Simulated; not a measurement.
# Magnetic state of Li2MnO2 from several starts, part 2 of 2

Aim: find out whether Li2MnO2 carries moments, and which collinear order costs least.

Plane-wave spin-polarised DFT; first run at LDA with U = 5.2 eV on Mn d; each input names its own settings.

So far. Step 8 (Start 7: antiferro q=(0,1/2,1/2) +−): The run ends antiferromagnetic, with moments up to 4.30 μB, 2.76 meV an atom below the first run in free energy. Step 9 (Order 8, typed as antiferro q=(1/2,0,0) +−): The run ends antiferromagnetic, with moments up to 4.30 μB, 2.76 meV an atom below the first run in free energy.

### Step 10. Run 9 (antiferro q=(0,1/2,0) +−)

An open shell under U can end in several orbital states, so this order is run again from the occupation matrices of the lowest run so far.

File input.yaml:

```yaml
crystal:
  lattice:
    - [3.195, 0.0, 0.0]
    - [-3.195, 5.5339023302, 0.0]
    - [0.0, 0.0, 5.303]
  atoms:
    - { symbol: Li, position: [0.6666666667, 0.1666666666, 0.391] }
    - { symbol: Li, position: [0.6666666667, 0.6666666666, 0.391] }
    - { symbol: Li, position: [0.3333333333, 0.3333333334, 0.609] }
    - { symbol: Li, position: [0.3333333333, 0.8333333333, 0.609] }
    - { symbol: Mn, position: [0.0, 0.0, 0.0], spin: 4.5 }
    - { symbol: Mn, position: [0.0, 0.5, 0.0], spin: -4.5 }
    - { symbol: O, position: [0.3333333333, 0.3333333334, 0.249] }
    - { symbol: O, position: [0.3333333333, 0.8333333333, 0.249] }
    - { symbol: O, position: [0.6666666667, 0.1666666666, 0.751] }
    - { symbol: O, position: [0.6666666667, 0.6666666666, 0.751] }
magnetization:
  spin_polarized: true
kpoints:
  mp_grid: { grid: [8, 4, 4] }
hamiltonian:
  xc: lda
  hubbard:
    occupation_matrices:
      a2_more:
        matrix:
          - [0.9977, -0.0003, -0.0001, 0.0001, 0.0002]
          - [-0.0003, 0.997, 0.0002, -0.0001, -0.0002]
          - [-0.0001, 0.0002, 0.9968, 0.0, -0.0001]
          - [0.0001, -0.0001, 0.0, 0.997, 0.0001]
          - [0.0002, -0.0002, -0.0001, 0.0001, 0.9972]
      a2_less:
        matrix:
          - [0.0303, 0.0009, 0.0005, 0.0, 0.0001]
          - [0.0009, 0.0726, -0.001, 0.0002, 0.0283]
          - [0.0005, -0.001, 0.0738, 0.028, 0.0002]
          - [0.0, 0.0002, 0.028, 0.0497, 0.0]
          - [0.0001, 0.0283, 0.0002, 0.0, 0.0497]
    sites:
      - { site: 4, l: d, u_eff: 5.2, starting_ns: [{ spin: up, occupation_matrix: a2_more }, { spin: down, occupation_matrix: a2_less }] }
      - { site: 5, l: d, u_eff: 5.2, starting_ns: [{ spin: up, occupation_matrix: a2_less }, { spin: down, occupation_matrix: a2_more }] }
    projectors: ortho-atomic
scf:
  occupations: { method: fermi_dirac, width: 0.1 }
  lower_state_search: "off"
checkpoint:
  write: ground.run
  compress: false
  write_wavefunctions: false
  write_every: 100000
```

Command:

```sh
> dft run input.yaml --threads 4 --pin off --max-ram 8192MiB --backend cpu --events-out ev --progress --plain --runs-dir out
```

The job ended after 3.3 s (4 threads of AMD EPYC 9B45 (Zen 5), shared host; peak memory 0.85 GiB).

The run ends antiferromagnetic, with moments up to 4.30 μB, 2.76 meV an atom below the first run in free energy.

It ends on the same state as the earlier run of this order.

### Step 11. Order 10, typed as ferro +

The same order again, its shells started from the orbital state of the lowest run.

File input.yaml:

```yaml
crystal:
  lattice:
    - [3.195, 0.0, 0.0]
    - [-1.5975, 2.7669511651, 0.0]
    - [0.0, 0.0, 5.303]
  atoms:
    - { symbol: Li, position: [0.6666666667, 0.3333333333, 0.391] }
    - { symbol: Li, position: [0.3333333333, 0.6666666667, 0.609] }
    - { symbol: Mn, position: [0.0, 0.0, 0.0], spin: 4.5 }
    - { symbol: O, position: [0.3333333333, 0.6666666667, 0.249] }
    - { symbol: O, position: [0.6666666667, 0.3333333333, 0.751] }
magnetization:
  spin_polarized: true
kpoints:
  mp_grid: { grid: [8, 8, 4] }
hamiltonian:
  xc: lda
  hubbard:
    occupation_matrices:
      a2_more:
        matrix:
          - [0.9977, -0.0003, -0.0001, 0.0001, 0.0002]
          - [-0.0003, 0.997, 0.0002, -0.0001, -0.0002]
          - [-0.0001, 0.0002, 0.9968, 0.0, -0.0001]
          - [0.0001, -0.0001, 0.0, 0.997, 0.0001]
          - [0.0002, -0.0002, -0.0001, 0.0001, 0.9972]
      a2_less:
        matrix:
          - [0.0303, 0.0009, 0.0005, 0.0, 0.0001]
          - [0.0009, 0.0726, -0.001, 0.0002, 0.0283]
          - [0.0005, -0.001, 0.0738, 0.028, 0.0002]
          - [0.0, 0.0002, 0.028, 0.0497, 0.0]
          - [0.0001, 0.0283, 0.0002, 0.0, 0.0497]
    sites:
      - { site: 2, l: d, u_eff: 5.2, starting_ns: [{ spin: up, occupation_matrix: a2_more }, { spin: down, occupation_matrix: a2_less }] }
    projectors: ortho-atomic
scf:
  occupations: { method: fermi_dirac, width: 0.1 }
  lower_state_search: "off"
checkpoint:
  write: ground.run
  compress: false
  write_wavefunctions: false
  write_every: 100000
```

Run time: 1.8 s. Hardware: 4 threads; peak memory 0.57 GiB.

The run ends ferromagnetic, with moments up to 4.30 μB.

It ends on the same state as the earlier run of this order.

### Step 12. Ranking

Lowest of the starts tried; no proof of the ground state. Ranking, by row:

```
               typed order        final state  order kept  energy over the lowest (meV an atom)  energy (meV a magnetic atom)  largest moment (μB)  net moment (μB a cell)  atoms
antiferro q=(1/2,0,1/2) +-  antiferromagnetic         yes                                     0                             0                4.301                       0     10
antiferro q=(0,1/2,1/2) +-  antiferromagnetic         yes                                     0                             0                4.301                       0     10
  antiferro q=(1/2,0,0) +-  antiferromagnetic         yes                                 0.008                         0.041                  4.3                       0     10
  antiferro q=(0,1/2,0) +-  antiferromagnetic         yes                                 0.008                         0.041                  4.3                       0     10
  antiferro q=(0,0,1/2) +-  antiferromagnetic         yes                                 2.598                         12.99                4.304                       0     10
                   ferro +      ferromagnetic         yes                                 2.764                         13.82                4.305                       5      5
```

### Step 13. Do the couplings give these energies?

Couplings from a run on the lowest state (constrained moments), for some of the shells:

```
 pair  distance (Å)  mean J (meV)  range within the shell (meV)
Mn–Mn          3.19         -1.83                         0.013
Mn–Mn          5.30       -0.0735                             0
Mn–Mn          5.53      -0.00300                             0
Mn–Mn          6.19       -0.0125                             0
Mn–Mn          6.39       -8.1e-4                             0
Mn–Mn          7.66       -0.0105                         0.014
Mn–Mn          8.30       -1.2e-4                             0
Mn–Mn          8.45        2.5e-4                             0
```

With E = −Σ J e·e over ordered pairs, summed pair by pair out to 11.52 Å, the orders cost (meV a magnetic atom):

```
               typed order  self-consistent  from the couplings
antiferro q=(1/2,0,1/2) +-              0.0                 0.0
antiferro q=(0,1/2,1/2) +-              0.0                 0.0
  antiferro q=(1/2,0,0) +-              0.0                 0.1
  antiferro q=(0,1/2,0) +-              0.0                 0.2
  antiferro q=(0,0,1/2) +-             13.0                14.3
                   ferro +             13.8                15.2
```

### Step 14. Outcome

```yaml
lowest_state_found: antiferromagnetic (typed antiferro q=(1/2,0,1/2) +−)
largest_site_moment_in_that_state: 4.30 μB
net_moment_a_cell_in_that_state: 0 μB
next_state: antiferromagnetic, 0.0409 meV a magnetic atom higher
```

What this shows: Of the runs that finished, the antiferromagnetic state from the start «antiferro q=(1/2,0,1/2) +−» lies lowest, with moments up to 4.30 μB, 0.041 meV a magnetic atom below the next, another antiferromagnetic state. The two lowest states lie so close that the mesh, the functional or spin–orbit coupling could swap them. The moments on Mn change by no more than 1 % between the orders, so they keep their size. A coupling run on the lowest state with moments reads a negative rotation (-3.7 meV a cell at q = (0.30, -0.30, 0.10) of its cell, a point of a coarse mesh), so another order, collinear or not, may lie lower; for orders in the ranking the self-consistent energies outweigh this reading. The couplings rank the orders as the self-consistent runs do; the largest miss is 1.35 meV, on an order at 13.8 meV.

To bear in mind: The k meshes of the cells are not all equivalent, which blurs small differences. Only the starts of this study were tried, which is no proof of the ground state: further patterns and wavevectors are not in the ranking. The cell is a database entry; whether it is the phase that this substance takes at low temperature was not checked, so the results belong to this structure alone. The program's own search for lower states was off in the run that this rests on.

[Logs and program files are shortened in this print: banners, set-up blocks, solver, clock and traceback lines can be left out without a mark of their own.]

[Logs are printed without paths, hosts, clocks, repeated set-up lines and the standing remarks that a program may print on its own settings, such as how far it seeks lower states.]

[Hosts, paths, dates, database ids (printed as entryN), source tags and the programs' standing remarks are cut or masked in the printed files.]

[Where a cell is said to come from a database of computed structures, the database is the Materials Project.]
